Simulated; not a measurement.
**SiO2 (Quartz): a sound gap and some common mistakes**

A sound LDA run on SiO2 (Quartz) is set beside faulty ones.

Method: DFT, LDA, plane waves, PAW.

### Step 1. The starting structure

Symmetry: P3_121, No. 152, trigonal system. The conventional cell has a = 4.916 Å, b = 4.916 Å, c = 5.409 Å, α = 90.00°, β = 90.00°, γ = 120.00°. Si has 4 O at 1.61 Å nearest. Nearest to O lie 2 Si at 1.61 Å. Farther neighbours and most contacts between anions are not listed.

Coordinates:

```cif
data_structure
_symmetry_space_group_name_H-M 'P3_121'
_symmetry_Int_Tables_number 152
_cell_length_a 4.9158
_cell_length_b 4.9158
_cell_length_c 5.4091
_cell_angle_alpha 90.000
_cell_angle_beta 90.000
_cell_angle_gamma 120.000
_cell_volume 113.20
loop_
_atom_site_label
_atom_site_type_symbol
_atom_site_symmetry_multiplicity
_atom_site_Wyckoff_symbol
_atom_site_fract_x
_atom_site_fract_y
_atom_site_fract_z
_atom_site_occupancy
Si1 Si 3 a 0.53030 0.00000 0.33333 1
O1 O 6 c 0.14620 0.41420 0.88100 1
```

The cell and positions come from the Crystallography Open Database and are kept as given unless a step says otherwise. The default PAW set here is soft_2. Its files were made with PBE.

### Step 2. The sound run: LDA bands

The cheap functional maps the bands first; the places of the edges decide which points the dearer methods must see.

Input file input.yaml:

```yaml
crystal:
  lattice:
    - [4.9158, 0.0, 0.0]
    - [-2.4579, 4.2572076799, 0.0]
    - [0.0, 0.0, 5.4091]
  atoms:
    - { symbol: Si, position: [0.5303, 0.0, 0.3333333333] }
    - { symbol: Si, position: [0.0, 0.5303, 0.6666666667] }
    - { symbol: Si, position: [0.4697, 0.4697, 0.0] }
    - { symbol: O, position: [0.1462, 0.4142, 0.881] }
    - { symbol: O, position: [0.5858, 0.732, 0.2143333333] }
    - { symbol: O, position: [0.268, 0.8538, 0.5476666667] }
    - { symbol: O, position: [0.4142, 0.1462, 0.119] }
    - { symbol: O, position: [0.732, 0.5858, 0.7856666667] }
    - { symbol: O, position: [0.8538, 0.268, 0.4523333333] }
kpoints:
  mp_grid: { grid: [6, 6, 4] }
  band_path:
    path:
      - [[0.0, 0.0, 0.0], [0.5, 0.0, 0.0], [0.33333333, 0.33333333, 0.0], [0.0, 0.0, 0.0], [0.0, 0.0, 0.5], [0.5, 0.0, 0.5], [0.33333333, 0.33333333, 0.5], [0.0, 0.0, 0.5]]
      - [[0.5, 0.0, 0.5], [0.5, 0.0, 0.0]]
      - [[0.33333333, 0.33333333, 0.5], [0.33333333, 0.33333333, 0.0]]
    npoints: 10
hamiltonian:
  xc: lda
scf:
  occupations: { method: fermi_dirac, width: 0.02 }
  n_extra_bands: 7
output:
  eigenvalues: true
  forces: true
  stress: true
  write_density: true
  write_potential: true
  elf: true
  volumetric_format: npy
```

Command:

```
$ dft run input.yaml --threads 3 --pin off --max-ram 92160MiB --backend cuda --events-out ev --progress --plain --runs-dir out --devices 1 --max-vram 13GiB
```

Numbers of over 12 decimals in the logs are rounded to 6 here.

Output:

```text
scf.n_extra_bands = 7 over 24 filled bands (N_el = 48.0): the run solves 31 bands
GPUs: using 1 of 1 available (devices: 1).
Engine: dft, x86_64-unknown-linux-gnu
Pseudopotentials: kind: paw
Pseudopotential: Si, paw, valence charge 4, recommended cutoff 420 eV (normal), Si.paw
Pseudopotential: O, paw, valence charge 6, recommended cutoff 420 eV (normal), O.paw
Functional definition: SPW92
  exchange = slater_x
  correlation = pw_c
device memory: the entry about to start is reckoned to put 1.6 GiB on a device that reports 40.8 GiB free (of which the cap on the GPU budget leaves the run 13.0 GiB)
GPU FFT provider: cuFFT
GPU libraries: cuBLAS 13.8.2, cuFFT 12.4.0, cuSOLVER 12.3.4
Crystal: 9 atoms, lattice volume = 113.199 Å³
Basis set: ecut = 420 eV, 2209 PW (Γ)
Bands: 31, of which v1, the nominal top of the filled ones, is band 24 counted from 1 (23 counted from 0)
Symmetry: 6 space group operations
Space group: P3121 (ITA 152), of the structure as read, at distance tolerance 4.8e-5 Å
k-points: 24 of 144 (time reversal used)
Non-local potential: Si, projectors of the file, l = 0: 2, l = 1: 2, l = 2: 2
Non-local potential: O, projectors of the file, l = 0: 2, l = 1: 2, l = 2: 1
PAW form: soft (Blöchl's): semilocal exchange-correlation on the pseudo side does not see the compensation charge
PAW frozen core: Si, regenerated for the run's functional, and the local potential with it (the file was generated under x = pbe(κ = 0.804, μ = 0.219515), c = pbe(β = 0.066725))
PAW frozen core: O, regenerated for the run's functional, and the local potential with it (the file was generated under x = pbe(κ = 0.804, μ = 0.219515), c = pbe(β = 0.066725))
PAW one-centre angular grid: Si, 110 points (default); XC on 64 Gauss nodes
PAW one-centre angular grid: O, 110 points (default); XC on 64 Gauss nodes
Initial density: superposition of atomic densities (neutral atoms: chi_scale 0, normalization atom), corrected by the library's trained network
Initial wavefunctions: pseudopotential atomic-orbital guess
GPU buffer pool allocated for 51840 grid points (all kernels)
GPU transforms: local potential and band sums: pruned to the plane-wave sphere, on 36×36×40
Functional: x = slater, c = lda
SCF iter   1: F=—  HF=-5168.207073 eV  |F-HF|=—  |Δ(HF+E_count)|=         —  Δρ=1.38e-2  dr2=1.93e-1  ethr=1.77e-3  ⟨swp⟩=7.9  Hψ=4064  notcnv=0
preconditioner: auto → Resta (q_TF=auto, 2.365 Å⁻¹)  ε∞=3.2  [insulator: Δε(μ)=5.589 eV  Ē_g=16.144 eV  σ=0.020 eV  W_gap=1.00  n_scr=22 (ndim 8)  ℏωp=24.2 eV  f_vac=0.113  D(μ)=0.00/eV (n_scr^D=0)  ε∞_Penn≈3.2]
SCF iter   2: F=—  HF=-5168.152618 eV  |F-HF|=—  |Δ(HF+E_count)|=   5.45e-2  Δρ=3.54e-3  dr2=5.62e-3  ethr=4.03e-4  ⟨swp⟩=2.2  Hψ=1485  notcnv=0  defer=24
SCF iter   3: F=—  HF=-5168.151274 eV  |F-HF|=—  |Δ(HF+E_count)|=   1.34e-3  Δρ=1.72e-3  dr2=1.99e-3  ethr=1.17e-5  ⟨swp⟩=1.8  Hψ=825  notcnv=0  defer=24
SCF iter   4: F=—  HF=-5168.150758 eV  |F-HF|=—  |Δ(HF+E_count)|=   5.16e-4  Δρ=1.49e-4  dr2=3.50e-5  ethr=4.14e-6  ⟨swp⟩=2.0  Hψ=1150  notcnv=0  defer=24
SCF iter   5: F=—  HF=-5168.150843 eV  |F-HF|=—  |Δ(HF+E_count)|=   8.44e-5  Δρ=4.66e-5  dr2=1.51e-6  ethr=7.28e-8  ⟨swp⟩=3.0  Hψ=1296  notcnv=0  defer=24
SCF iter   6: F=-5168.150843 eV  HF=-5168.150843 eV  |F-HF|=2.51e-8  |Δ(HF+E_count)|=   1.62e-7  Δρ=5.93e-6  dr2=3.33e-8  ethr=2.08e-10  ⟨swp⟩=15.1  Hψ=6057  notcnv=0
SCF 1 converged in 6 iterations: F = -5168.150843 eV  dr2 = 3.33e-8
[...]
device memory: the entry about to start is reckoned to put 1.8 GiB on a device that reports 37.8 GiB free (of which the cap on the GPU budget leaves the run 13.0 GiB)
NSCF: frozen V_eff on 93 k-points
SCF converged after 6 iterations
Free energy (F): -5168.150843 eV
Harris-Foulkes:  -5168.150843 eV  (|F-HF|=2.51e-8)
Internal energy: -5168.150843 eV  (E = F + TS)
E sigma→0 (E₀):  -5168.150843 eV
Fermi energy:    5.088418 eV
--- Per-component energies (eV) ---
  E_band       = -219.879820
  E_kinetic    = 1202.099847
  E_local      = -2959.186396  (includes V_loc(G=0)·N_el)
  E_nonlocal   = 376.738716
  E_hartree    = 1052.129328
  E_xc         = -602.558545
  E_vxc        = -705.166335  (∫ρ·V_xc dr)
  E_paw        = -2349.249354  (= ΣΔE_a)
  E_vpaw       = -238.635944  (= ΣTr[D̂ρ^β])
  E_aug_tail   = 0.015944  (compensation charges beyond the density's cutoff)
  E_ewald      = -1888.974903
  E_core_change = 0.834521  (= ΣΔE_core)
  E_smearing   = -0.000000  (= −TS)
  E_closure    = -0.000000  (closes the sum)
  Σ components = -5168.150843   (vs F -5168.150843, Δ=0.00e0)
--- Forces (eV/Å), atoms counted from 1 ---
  atom   1  Si    -0.00595202    -0.00000000    -0.00000000
  atom   2  Si     0.00297601    -0.00515460     0.00000000
  atom   3  Si     0.00297601     0.00515460    -0.00000000
  atom   4  O     -0.01128619    -0.04492869     0.01724896
  atom   5  O      0.04455248     0.01269022     0.01724896
  atom   6  O     -0.03326629     0.03223847     0.01724896
  atom   7  O     -0.03326629    -0.03223847    -0.01724896
  atom   8  O     -0.01128619     0.04492869    -0.01724896
  atom   9  O      0.04455248    -0.01269022    -0.01724896
  max |Σ_I F_I| component: 3.82e-17 eV/Å
--- Stress (GPa, compression-positive) ---
       -0.426623       0.000000       0.000000
        0.000000      -0.426623       0.000000
        0.000000       0.000000      -0.483992
  P = ⅓ Tr σ = -0.4457 GPa (-4.457 kbar)
--- Band table (eV; the first three rows and the last of 24) ---
  k-point 0: bands = [... 20 lower, 1.1786, 1.5004, 1.8685, 1.8685, 7.9425, 11.2105, 11.2105, 11.6842, ... 3 higher]
  k-point 1: bands = [... 20 lower, 1.1005, 1.6552, 1.9661, 2.0978, 8.5411, 11.0665, 11.1197, 11.1710, ... 3 higher]
  k-point 2: bands = [... 20 lower, 0.9653, 1.9803, 1.9803, 2.1041, 9.8854, 9.8854, 10.8930, 11.6746, ... 3 higher]
  k-point 23: bands = [... 20 lower, 1.2425, 1.4177, 1.5954, 1.5954, 11.0661, 11.6831, 11.6831, 12.0188, ... 3 higher]
```

Run time: 14 s. Hardware: 1 × NVIDIA H100 80GB HBM3 (shared by 6 runs) with 3 threads of AMD EPYC 7R13 (Zen 3), shared host; peak memory 0.94 GiB; 13 s of CPU time.

This step gave:

```
pressure             : -0.4457 GPa
filled bands         : 24
gap                  : 5.749 eV
valence top at       : K
conduction bottom at : Γ
least direct gap     : 6.051 eV
```

The gap is indirect, with the least direct gap 0.30 eV higher.

### Step 3. Faulty input 1

input.yaml, the sections that differ from step 2:

```yaml
kpoints:
  mp_grid: { grid: [1, 1, 1] }
output:
  eigenvalues: true
  forces: true
  stress: true
# crystal, hamiltonian, scf: as in step 2
```

Output:

```text
[...]
GPUs: using 1 of 1 available (devices: 1).
[...]
GPU FFT provider: cuFFT
GPU libraries: cuBLAS 13.8.2, cuFFT 12.4.0, cuSOLVER 12.3.4
Crystal: 9 atoms, lattice volume = 113.199 Å³
Basis set: ecut = 420 eV, 2209 PW (Γ)
Bands: 31, of which v1, the nominal top of the filled ones, is band 24 counted from 1 (23 counted from 0)
[... 1 set-up line left out ...]
[...]
k-points: 1
[...]
GPU buffer pool allocated for 51840 grid points (all kernels)
[...]
SCF iter   1: F=—  HF=-5167.630494 eV  |F-HF|=—  |Δ(HF+E_count)|=         —  Δρ=1.44e-2  dr2=1.85e-1  ethr=1.77e-3  ⟨swp⟩=8.0  Hψ=168  notcnv=0
[...]
SCF iter   6: F=-5167.574998 eV  HF=-5167.574998 eV  |F-HF|=3.92e-8  |Δ(HF+E_count)|=   9.69e-7  Δρ=7.78e-6  dr2=7.03e-8  ethr=2.08e-10  ⟨swp⟩=10.0  Hψ=155  notcnv=0
SCF 1 converged in 6 iterations: F = -5167.574998 eV  dr2 = 7.03e-8
[...]
SCF converged after 6 iterations
Free energy (F): -5167.574998 eV
[...]
Internal energy: -5167.574998 eV  (E = F + TS)
E sigma→0 (E₀):  -5167.574998 eV
Fermi energy:    4.919595 eV
[...]
--- Forces (eV/Å), atoms counted from 1 ---
  atom   1  Si     0.38187649    -0.00000000     0.00000000
  atom   2  Si    -0.19093825     0.33071474     0.00000000
  atom   3  Si    -0.19093825    -0.33071474     0.00000000
  atom   4  O      0.30554082    -0.67739158     0.50111832
  atom   5  O      0.43386791     0.60330190     0.50111832
  atom   6  O     -0.73940873     0.07408968     0.50111832
  atom   7  O     -0.73940873    -0.07408968    -0.50111832
  atom   8  O      0.30554082     0.67739158    -0.50111832
  atom   9  O      0.43386791    -0.60330190    -0.50111832
  max |Σ_I F_I| component: 2.22e-16 eV/Å
--- Stress (GPa, compression-positive) ---
       -1.423128       0.000000       0.000000
        0.000000      -1.423128      -0.000000
        0.000000       0.000000      -2.985275
  P = ⅓ Tr σ = -1.9438 GPa (-19.438 kbar)
--- Band table (eV) ---
  k-point 0: bands = [... 20 lower, 1.1890, 1.5124, 1.8810, 1.8810, 7.9443, 11.2013, 11.2013, 11.6843, ... 3 higher]
```

Wall time 6.2 s (1 × NVIDIA H100 80GB HBM3 (shared by 6 runs) with 3 threads); peak memory 0.84 GiB.

It printed:

| Property | Result |
| --- | --- |
| Fermi energy | 4.920 eV |
| pressure | -1.944 GPa |
| gap | 6.063 eV |
| least direct gap | 6.063 eV |

**Question.** What is wrong here?

The run ended normally, though the input holds a fault or crude settings.

The fault: gap read at the zone centre alone. One k point gives a poor density, and only the levels at Γ. The gap by band count reads 6.06 eV against 5.75 eV.

### Step 4. Faulty input 2

Edit input.yaml of step 3 so:

```diff
@@ -16,7 +16,7 @@
 kpoints:
-  mp_grid: { grid: [1, 1, 1] }
+  mp_grid: { grid: [6, 6, 4] }
 hamiltonian:
-  xc: lda
+  xc: hse
 scf:
-  occupations: { method: fermi_dirac, width: 0.02 }
+  occupations: { method: fixed }
   n_extra_bands: 7
```

Command:

```
$ dft run input.yaml --threads 3 --pin off --max-ram 92160MiB --backend cpu --events-out ev --progress --plain --runs-dir out
```

Output:

```text
Error: YAML parse error: error: line 19 column 7: hamiltonian.xc: unknown variant `hse`, expected one of `lda`, `lda-pw`, `pw92`, `pbe`, `pbesol`, `rpbe`, `revpbe`, `blyp`, `pbe0`, `revpbe0`, `b3lyp`, `b3lyp5`, `hse06`, `wpbeh`, `hiss`, `lc_wpbe`, `cam_b3lyp`, `hf`, `r2scan`, `r2scanh`, `r2scan0`, `r2scan50`
  --> <input>:19:7
   |
17 |   mp_grid: { grid: [6, 6, 4] }
18 | hamiltonian:
19 |   xc: hse
   |       ^ hamiltonian.xc: unknown variant `hse`, expected one of `lda`, `lda-pw`, `pw92`, `pbe`, `pbesol`, `rpbe`, `revpbe`, `blyp`, `pbe0`, `revpbe0`, `b3lyp`, `b3lyp5`, `hse06`, `wpbeh`, `hiss`, `lc_wpbe`, `cam_b3lyp`, `hf`, `r2scan`, `r2scanh`, `r2scan0`, `r2scan50`
20 | scf:
21 |   occupations: { method: fixed }
   |
```

Elapsed: 0.04 s, on 3 threads; peak memory 0.027 GiB.

**Question.** What is wrong here?

The run ended with an error.

The program's message: “Error: YAML parse error: error: line 19 column 7: hamiltonian.xc: unknown variant `hse`, expected one of `lda`, `lda-pw`, `pw92`, `pbe`, `pbesol`, `rpbe`, `revpbe`, `blyp`, `pbe0`, `revpbe0`, `b3lyp`, …”

The fault: a key or word of another program. The word belongs to another program; here the wavefunction cutoff is basis.ecutwfc, the mesh kpoints.mp_grid and the screened hybrid hse06.

### Step 5. Faulty input 3

Edit input.yaml of step 4 so:

```diff
@@ -17,7 +17,18 @@
   mp_grid: { grid: [6, 6, 4] }
+  band_path:
+    path:
+      - [0.0, 0.0, 0.0]
+      - [0.5, 0.0, 0.0]
+      - [0.33333333, 0.33333333, 0.0]
+      - [0.0, 0.0, 0.5]
+      - [0.5, 0.0, 0.5]
+      - [0.33333333, 0.33333333, 0.5]
+      - [0.0, 0.0, 0.05]
+    npoints: 1
 hamiltonian:
-  xc: hse
+  xc: lda
 scf:
-  occupations: { method: fixed }
+  occupations: { method: fermi_dirac, width: 0.02 }
   n_extra_bands: 7
+  max_iter: 60
 output:
@@ -26 +37,3 @@
   stress: true
+basis:
+  ecutwfc: 100
```

Command:

```
$ dft run input.yaml --threads 3 --pin off --max-ram 92160MiB --backend cuda --events-out ev --progress --plain --runs-dir out --devices 1 --max-vram 13GiB
```

Output:

```text
Warning: basis.ecutwfc = 100 eV is below the records' recommended 420 eV, and the density's cutoff is lower with it unless basis.ecutrho_ratio is high enough to keep the records' density cutoff: compare with a run at a higher cutoff
[...]
GPUs: using 1 of 1 available (devices: 1).
[...]
GPU FFT provider: cuFFT
GPU libraries: cuBLAS 13.8.2, cuFFT 12.4.0, cuSOLVER 12.3.4
Crystal: 9 atoms, lattice volume = 113.199 Å³
Basis set: ecut = 100 eV, 243 PW (Γ)
Bands: 31, of which v1, the nominal top of the filled ones, is band 24 counted from 1 (23 counted from 0)
[... 1 set-up line left out ...]
[...]
k-points: 24 of 144 (time reversal used)
[...]
GPU buffer pool allocated for 5832 grid points (all kernels)
[...]
SCF iter   1: F=—  HF=-4974.541956 eV  |F-HF|=—  |Δ(HF+E_count)|=         —  Δρ=5.29e-1  dr2=1.99e2  ethr=1.77e-3  ⟨swp⟩=9.0  Hψ=4160  notcnv=0
[...]
SCF iter   8: F=-4863.016579 eV  HF=-4863.016579 eV  |F-HF|=4.78e-10  |Δ(HF+E_count)|=   3.32e-8  Δρ=1.44e-6  dr2=2.78e-9  ethr=1.71e-10  ⟨swp⟩=2.0  Hψ=2380  notcnv=0
SCF 1 converged in 8 iterations: F = -4863.016579 eV  dr2 = 2.78e-9
[...]
NSCF: frozen V_eff on 7 k-points
SCF converged after 8 iterations
Free energy (F): -4863.016579 eV
[...]
Internal energy: -4863.016579 eV  (E = F + TS)
E sigma→0 (E₀):  -4863.016579 eV
Fermi energy:    6.479190 eV
[...]
--- Forces (eV/Å), atoms counted from 1 ---
  atom   1  Si    -0.72163849    -0.00000000     0.00000000
  atom   2  Si     0.36081925    -0.62495727     0.00000000
  atom   3  Si     0.36081925     0.62495727     0.00000000
  atom   4  O     -2.32692282    -3.82964130     3.12127944
  atom   5  O      4.48002806    -0.10035362     3.12127944
  atom   6  O     -2.15310524     3.92999492     3.12127944
  atom   7  O     -2.15310524    -3.92999492    -3.12127944
  atom   8  O     -2.32692282     3.82964130    -3.12127944
  atom   9  O      4.48002806     0.10035362    -3.12127944
  max |Σ_I F_I| component: 1.78e-15 eV/Å
--- Stress (GPa, compression-positive) ---
       48.489325      -0.000000       0.000000
       -0.000000      48.489325      -0.000000
        0.000000      -0.000000      51.392433
  P = ⅓ Tr σ = 49.4570 GPa (494.570 kbar)
--- Band table (eV; the first three rows and the last of 24) ---
  k-point 0: bands = [... 20 lower, 3.6362, 4.3476, 4.7443, 4.7443, 7.5144, 12.4979, 12.4979, 13.0737, ... 3 higher]
  k-point 1: bands = [... 20 lower, 3.1875, 4.1181, 4.6113, 5.0392, 8.5365, 11.6380, 12.3338, 12.5322, ... 3 higher]
  k-point 2: bands = [... 20 lower, 2.9356, 4.3493, 4.3493, 5.4439, 10.3561, 10.3561, 11.9191, 12.5867, ... 3 higher]
  k-point 23: bands = [... 20 lower, 3.1316, 3.1316, 4.0105, 4.0105, 11.0655, 12.7518, 12.7518, 13.0787, ... 3 higher]
```

Wall time 8 s (1 × NVIDIA H100 80GB HBM3 (shared by 6 runs) with 3 threads); peak memory 0.9 GiB.

It printed:

```
Fermi energy     : 6.479 eV
pressure         : 49.46 GPa
gap              : 2.071 eV
least direct gap : 2.758 eV
```

What is the fault?

The run ended normally, though the input holds a fault or crude settings.

The fault: cutoff far too low. The basis can't hold the pseudo-orbitals, so levels and energy are far off. The gap by band count reads 2.07 eV against 5.75 eV.

### Step 6. Results

```json
{"sound run": "gap 5.75 eV", "gap read at the zone centre alone": "converged, gap 6.06 eV", "a key or word of another program": "refused", "cutoff far too low": "converged, gap 2.07 eV"}
```

What this shows: 2 of the 3 faulty inputs ran to the end and printed a gap: a normal exit is no proof of a sound input, and warnings, forces and pressure in the log are worth a look.

[Paths, hosts, dates, memory and timing lines, banners, echoed tables and standing remarks are left out of the program output.]

[Logs are printed without paths, hosts, clocks, repeated set-up lines and the standing remarks that a program may print on its own settings, such as how far it seeks lower states.]

[Runs of the session that timed out or met a known fault of the program may be left out.]

[Cells called generated may have been cut or substituted from an entry of the Crystallography Open Database or the Materials Project.]

[Hosts, paths, dates, database ids (printed as entryN), source tags and the programs' standing remarks are cut or masked in the printed files.]
